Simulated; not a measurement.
# SiC (F-43m): H_i (antibonding, by C), q = −1, part 2 of 2

How does the lattice of SiC (F-43m) respond to H_i (antibonding, by C) at charge −1, and which states lie at the filling edge? The model is a cell of 54 host atoms with 1 H put in.

Plane-wave PAW DFT, r2SCAN; relaxation and single points of a defect supercell at fixed charge in a uniform background.

So far: The starting structure; Relaxing the atoms, r2SCAN.

### 3. Levels and charges at this geometry

Level of this step: plane-wave PAW DFT, r2SCAN; single point of a charged defect supercell on the structure relaxed with r2SCAN; PAW set soft_1.

This run also reports how far each state near the gap is spread.

qm1.point/input.yaml

```yaml
crystal:
  checkpoint: "../qm1.relax.run"
  host: checkpoint
total_charge: -1
basis:
  ecutwfc: 500
  xc_grid: 2
hamiltonian:
  xc: r2scan
  pseudopotentials: { kind: paw, paw: { folder: soft_1 } }
kpoints:
  mp_grid: { grid: [2, 2, 2], shift: [0.5, 0.5, 0.5] }
scf:
  occupations: { method: fixed }
  max_iter: 60
output:
  forces: true
  eigenvalues: true
  charged_corrections:
    epsilon: 7.06
    static_epsilon: 10.43
    defect_position: [0.465221, 0.465221, 0.271005]
  eigenstates: { localisation: true }
  populations: true
  band_densities: [{ bands: [v1, v1] }, { bands: [c1, c1] }]
  write_density: true
  write_potential: true
  volumetric_format: npy
  elf: true
checkpoint:
  read: "../qm1.relax.run"
  write: "../qm1.point.run"
  compress: false
  write_wavefunctions: false
  write_every: 100000
```

Run with:

```bash
dft run input.yaml --threads 4 --pin off --max-ram 7536MiB --backend cpu --events-out ev --progress --plain --runs-dir out
```

Numbers of over 12 decimals in the logs are rounded to 6 here.

The log of the run:

```text
[...]
Warning: the atoms were moved onto the symmetric positions of the space group found under crystal.symmetry.tolerance 1.0e-5 (fractional; [...]
Warning: checkpoint.read: the run can stay near the saved state's solution: 47 site(s) moved relative to the saved geometry (max |Δs| = 5.933e-6 fractional); [...]
crystal.checkpoint: the structure is that of <dir>, a `relax` run, at its step 22: its result, under r2scan at a charge of -1 e; 55 atoms read, 0 with a starting moment; crystal.structure_sha256 for this input is
[...]
Crystal: 55 atoms, lattice volume = 509.401 Å³
Basis set: ecut = 500 eV, 12939 PW (Γ), exchange–correlation on 144×144×144 points (8 copies of the dense FFT grid, shifted against one another)
Bands: 164, of which v1, the nominal top of the filled ones, is band 109 counted from 1 (108 counted from 0)
Symmetry: 2 space group operations
[...]
k-points: 3 of 8 (time reversal used)
[...]
SCF iter   1: F=—  HF=-24063.965978 eV  |F-HF|=—  |Δ(HF+E_count)|=         —  Δρ=1.78e-6  dr2=1.48e-8  dr2_τ=1.26e-7  ethr=1.06e-7  ⟨swp⟩=4.7  Hψ=3273  notcnv=0  defer=159
eigensolver tolerance schedule: the retry pair's looser diagonalisation over-reported the residual by 15587.95 of it (diagonalisation noise at 1.13 of the residual, at the tolerance the schedule requests for it); [...]
[...]
SCF iter   2: F=—  HF=-24063.966264 eV  |F-HF|=—  |Δ(HF+E_count)|=   2.86e-4  Δρ=1.16e-6  dr2=6.67e-9  dr2_τ=1.21e-9  ethr=6.78e-12  ⟨swp⟩=23.3  Hψ=6109  notcnv=0
SCF iter   3: F=-24063.966264 eV  HF=-24063.966264 eV  |F-HF|=5.78e-10  |Δ(HF+E_count)|=  9.35e-10  Δρ=7.21e-7  dr2=2.47e-9  dr2_τ=7.74e-11  ethr=3.06e-12  ⟨swp⟩=6.0  Hψ=2470  notcnv=0
SCF 1 converged in 3 iterations: F = -24063.966264 eV  dr2 = 2.47e-9
[...]
SCF converged after 3 iterations
Free energy (F): -24063.966264 eV
[...]
Internal energy: -24063.966264 eV  (E = F + TS)
E sigma→0 (E₀):  -24063.966264 eV
Fermi energy:    10.949110 eV
[...]
--- Forces (eV/Å), atoms counted from 1 ---
  atom   1  Si     0.00442393     0.00442393    -0.00119258
  atom   2  C      0.00188126     0.00188126    -0.01290535
  [... 23 atoms left out ...]
  atom  26  C      0.00267726     0.00267726     0.00802342
  atom  27  Si    -0.00365426    -0.00365426    -0.00207130
  atom  28  C      0.00281493     0.00281493    -0.00976728
  [... 2 atoms left out ...]
  atom  31  Si    -0.00205025    -0.00277893    -0.00517293
  atom  32  C      0.00217171    -0.01006998     0.00043763
  atom  33  Si    -0.01127519     0.00351436     0.00470719
  [... 10 atoms left out ...]
  atom  44  C     -0.01006998     0.00217171     0.00043763
  atom  45  Si     0.00351436    -0.01127519     0.00470719
  [... 3 atoms left out ...]
  atom  49  Si     0.00929225     0.00929225    -0.00686696
  [... 5 atoms left out ...]
  atom  55  H     -0.00241452    -0.00241452    -0.00071414
  max |Σ_I F_I| component: 3.45e-3 eV/Å
--- Charged-cell corrections in eV (Makov–Payne, q = -1.000 e, ε = 7.060 of the electrons, 10.430 with the ions) ---
[...]
E_corr1          = +0.368811  (monopole, q²α_M/2εL)
  F Makov-Payne    = n/a  (the rows are of the electrons' constant alone; dft place-levels tells what screens the charge)
[...]
--- Band table (eV) ---
[...]
[... further k-points left out ...]
--- Löwdin populations: 55 sites ---
  site symbol       q [e]
     0     Si      2.8997
     1      C      5.0382
  [... 23 atoms left out ...]
    25      C      5.0417
    26     Si      2.8953
    27      C      5.0420
  [... 2 atoms left out ...]
    30     Si      2.8953
    31      C      5.0420
    32     Si      2.9044
  [... 10 atoms left out ...]
    43      C      5.0420
    44     Si      2.9044
  [... 3 atoms left out ...]
    48     Si      2.9044
  [... 5 atoms left out ...]
    54      H      1.2152
  spilling = 0.010945 (of n_electrons = 218.000000)
--- Band densities, each state counted as filled ---
  window                                       electrons  max residual (eV)  cut levels
  bands: [v1, v1]                               2.000000             2.1e-9           0
  bands: [c1, c1]                               2.000000             8.7e-5           1
```

Run time: 34 s. Hardware: 4 threads of Arm Neoverse V1, shared host; peak memory 1.9 GiB; 2.2 min of CPU time.

States next to the filling edge at the first k-point, on the run's own zero (eigenstates.tsv). The participation number counts the atoms that a state is spread over, of 55; bands count from 0.

| spin | band | energy (eV) | occupation | participation | largest share on | share |
| --- | --- | --- | --- | --- | --- | --- |
| both | 103 | 9.822 | 2.00 | 32.8 | C52 | 0.09 |
| both | 104 | 9.944 | 2.00 | 41.1 | C16 | 0.04 |
| both | 105 | 9.944 | 2.00 | 41.1 | C54 | 0.05 |
| both | 106 | 10.490 | 2.00 | 38.5 | C16 | 0.05 |
| both | 107 | 10.491 | 2.00 | 38.5 | C54 | 0.05 |
| both | 108 | 10.563 | 2.00 | 10.2 | H55 | 0.28 |
| both | 109 | 13.478 | 0.00 | 50.8 | Si1 | 0.03 |
| both | 110 | 13.479 | 0.00 | 50.8 | Si11 | 0.03 |
| both | 111 | 13.759 | 0.00 | 46.0 | Si25 | 0.04 |
| both | 112 | 14.291 | 0.00 | 52.0 | Si27 | 0.03 |
| both | 113 | 14.292 | 0.00 | 52.0 | Si15 | 0.03 |

Under r2SCAN at the first k-point of a 2×2×2 shifted mesh, the highest filled state is spread over 10 of 55 atoms, and the lowest empty one, 2.91 eV above it, is spread over 51 of 55 atoms.

Löwdin populations of the atoms near the centre, and their excess over far atoms of the same element, which can also hold differences between inequivalent host sites (the log counts sites from 0):

| atom | distance from the centre (Å) | electrons | excess |
| --- | --- | --- | --- |
| C28 | 1.10 | 5.042 | 0.003 |
| H55 | 1.69 | 1.215 | - |
| Si33 | 1.73 | 2.904 | 0.004 |
| Si45 | 1.74 | 2.904 | 0.004 |
| Si27 | 1.83 | 2.895 | -0.005 |
| C32 | 2.22 | 5.042 | 0.003 |
| C44 | 2.23 | 5.042 | 0.003 |
| C26 | 2.23 | 5.042 | 0.003 |

Smooth density of the highest filled band in the ab plane at fractional z = 0.271, through the centre, with atoms of Si and H within 0.45 Å of it.

Values in Å⁻³, 13 rows by 16 columns, each cell a mean:
```
0.00 0.00 0.00 0.00 0.00 0.00 0.00 0.00 0.00 0.00 0.00 0.00 0.00 0.00 0.00 0.00
0.00 0.00 0.00 0.00 0.00 0.00 0.00 0.00 0.00 0.00 0.00 0.00 0.00 0.00 0.00 0.00
0.00 0.00 0.00 0.00 0.00 0.01 0.01 0.01 0.01 0.01 0.00 0.00 0.00 0.00 0.00 0.00
0.00 0.00 0.00 0.00 0.00 0.01 0.00 0.01 0.01 0.01 0.01 0.00 0.00 0.00 0.00 0.00
0.00 0.00 0.00 0.00 0.00 0.01 0.00 0.05 0.17 0.16 0.03 0.01 0.01 0.00 0.00 0.00
0.00 0.00 0.00 0.00 0.00 0.01 0.01 0.02 0.23 0.56 0.16 0.01 0.01 0.00 0.00 0.00
0.00 0.00 0.00 0.00 0.00 0.00 0.00 0.00 0.02 0.12 0.10 0.01 0.00 0.01 0.00 0.00
0.00 0.00 0.00 0.00 0.00 0.00 0.00 0.00 0.01 0.01 0.01 0.00 0.01 0.01 0.00 0.00
0.00 0.00 0.00 0.00 0.00 0.00 0.00 0.00 0.00 0.01 0.01 0.01 0.01 0.01 0.00 0.00
0.00 0.00 0.00 0.00 0.00 0.00 0.00 0.00 0.00 0.00 0.00 0.00 0.00 0.00 0.00 0.00
0.00 0.00 0.00 0.00 0.00 0.00 0.00 0.00 0.00 0.00 0.00 0.00 0.00 0.00 0.00 0.00
0.00 0.00 0.00 0.00 0.00 0.00 0.00 0.00 0.00 0.00 0.00 0.00 0.00 0.00 0.00 0.00
0.00 0.00 0.00 0.00 0.00 0.00 0.00 0.00 0.00 0.00 0.00 0.00 0.00 0.00 0.00 0.00
```
Columns run along a (9.0 Å), rows up along b (9.0 Å). Atoms in or near the plane, at fractional coordinates: Si at (0.34, 0.66), Si at (0.66, 0.34), Si at (0.66, 0.66), H at (0.58, 0.58).

Smooth density of the lowest empty band in the ab plane at fractional z = 0.271, through the centre, with atoms of Si and H within 0.45 Å of it.

Ten steps, logarithmic in the rise over the least value, from '0' (0.04 × 1e-2 Å⁻³) to '9' (4.86 × 1e-2 Å⁻³), each cell a mean:
```
5355666664566666644666666
5445666665456666654566766
5434566664235666653456776
5422456654213566653245666
5410245654202456653014566
5311234554211245542012456
3223333233211234432334444
2245555432234443334555554
5345666654246776435666666
5445666665336898534566666
5434566665324799632456666
5322456664322467631235666
5300245664222235531102466
5200124554212333321111345
3223344432334444323333444
3355566542455555424555565
5456667764566666533566666
5446677765456666643466666
5434667765345666653356666
5312466664213566553235666
4310246664101355543113555
4200124554101234532112345
2122334432223344322333443
2244555542455555423555555
```
Columns run along a (9.0 Å), rows up along b (9.0 Å). Atoms in or near the plane, at fractional coordinates: Si at (0.34, 0.66), Si at (0.66, 0.34), Si at (0.66, 0.66), H at (0.58, 0.58).

Electrostatic potential energy in the ab plane at fractional z = 0.271, through the centre, with atoms of Si and H within 0.45 Å of it. With pseudopotentials it is smooth inside the atoms' cores, unlike the true potential.

Ten even steps from '0' (-24 eV) to '9' (12 eV), each cell a mean:
```
1027999730158998410389985
6557999975578999865689998
9889999999899999998899999
9999999999999999999999999
8999998789999987899999987
3699997435899974358999863
0169997200489972004899850
0038998300069983000599961
1027999730048887300489985
7567999975468626754689998
9889999999889834888899999
9999999999999987899999999
8999998789999987789999987
3699997335899973137999863
0169996100589972002799850
0037997300169984000489961
1027999620158998411489985
7557999975578999866789998
9889999999889999999999999
9999999999999999999999999
8999998779999987789999987
3799997335899984347999863
0169996100589983003799850
0038997300169985000489961
```
Columns run along a (9.0 Å; values clipped at the 3rd and 97th percentile), rows up along b (9.0 Å). Atoms in or near the plane, at fractional coordinates: Si at (0.34, 0.66), Si at (0.66, 0.34), Si at (0.66, 0.66), H at (0.58, 0.58).

From the caveats of place-levels on the r2SCAN run of this state at a 2×2×2 shifted mesh, each cut to its opening words:

- charge −1: it parts from the run at its places by a charge that spreads by about 1.6 Å along one vector (1.3 Å or more is wide), by its potential at epsilon 7.06, taken [...]

### 4. Results

- charge: −1
- total moment: none, the run has no spin polarisation
- energy gained in the first finished relaxation of this state as set up: 4.15 eV, from the start as set up
- largest displacement from the places given at the start: 1.70 Å
- neighbours of H55: Si 1.77, Si 1.77, Si 1.77, Si 1.77, C 2.16, C 2.16, C 2.16, C 2.16, C 2.16, C 2.16 Å
- highest filled state at the first k-point: spread over 10 of 55 atoms
- lowest empty state at the first k-point: 2.91 eV above it, spread over 51 of 55 atoms

**Reading.** At charge −1 the cell relaxes by 4.15 eV from its start (a figure that depends in part on that start) in its first finished relaxation; after the last one (r2SCAN) atoms stand up to 1.70 Å from the places given at the start; at the first k-point the highest filled state is spread over 10 of 55 atoms and the lowest empty one lies 2.91 eV above it. place-levels (r2SCAN) holds charge −1 at 0 μB, and puts (0/−1) at 0.93 eV (with band filling) (no change of the lowest state) above the valence top, with a gap of 1.64 eV. The energy fell by 4.153 eV from the randomly displaced start; against the sites as typed, H55 ends farthest off, by 1.70 Å, once the mean shift is taken out. H55 ends 1.69 Å from where it was put, so the defect's name tells the start alone. Against a neutral run at the same places, place-levels reads the difference in charge as wide (1.60 Å where it is widest against the cell, wide from 1.27 Å); the carrier so read can be that of either run. Keep in mind: the images are only 9.0 Å apart; r2SCAN makes the gap too small and tends to spread out bound carriers.

[Logs are printed without paths, hosts, clocks, repeated set-up lines and the standing remarks that a program may print on its own settings, such as how far it seeks lower states.]

[Hosts, paths, dates, database ids (printed as entryN), source tags and the programs' standing remarks are cut or masked in the printed files.]

[A defect's name tells the site on which it was built; relaxed atoms can leave that site.]

[For some hosts the program warned that the k-mesh of the response run may be too coarse for force constants and the static dielectric constant; such warnings are not shown here.]
